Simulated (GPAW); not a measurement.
An input for GPAW 26.7.0 (WO3 (P4/nmm)):

```python
import json
import numpy as np
from gpaw.mpi import world
from gpaw import GPAW

calc = GPAW('gs.gpw').fixed_density(kpts={'size': (4, 4, 6), 'gamma': True},
    nbands=140,
    convergence={'bands': 120},
    txt='nscf.txt')
calc.write('full.gpw', mode='all')
res = {}
kpts = calc.get_ibz_k_points()
res['kpts'] = kpts
res['eigenvalues'] = [calc.get_eigenvalues(kpt=k) for k in range(len(kpts))]
res['n_electrons'] = calc.get_number_of_electrons()

if world.rank == 0:
    with open('result.json', 'w') as f:
        json.dump(res, f, default=lambda x: x.tolist())
```

The database entry behind the starting cell lists a temperature of 1200 K, so it need not match the best structure at ambient conditions.

```sh
mpirun -n 4 gpaw python run.py
```

The stored states that it reads are on a 4×4×6 mesh. It takes space group P4/nmm (No. 129, tetragonal). Conventional cell: a = 5.303 Å, b = 5.303 Å, c = 3.935 Å, α = 90.00°, β = 90.00°, γ = 90.00°. Nearest to W lie 6 O at 1.73 to 2.21 Å. O has 2 W at 1.89 Å nearest. Nearest to O lie 2 W at 1.73 to 2.21 Å. Farther neighbours and most contacts between anions are not listed.

How long will it take on 4 MPI ranks of Arm Neoverse V1, shared host, and how much memory?

It took 77 s; on shared hardware allow 39 s to 2.6 min. Peak host memory was 1.1 GiB.

[Paths, hosts, dates, memory and timing lines, banners, echoed tables and standing remarks are left out of the program output.]

[Logs are printed without paths, hosts, clocks, repeated set-up lines and the standing remarks that a program may print on its own settings, such as how far it seeks lower states.]

[Runs of the session that timed out or met a known fault of the program may be left out.]

[Hosts, paths, dates, database ids (printed as entryN), source tags and the programs' standing remarks are cut or masked in the printed files.]
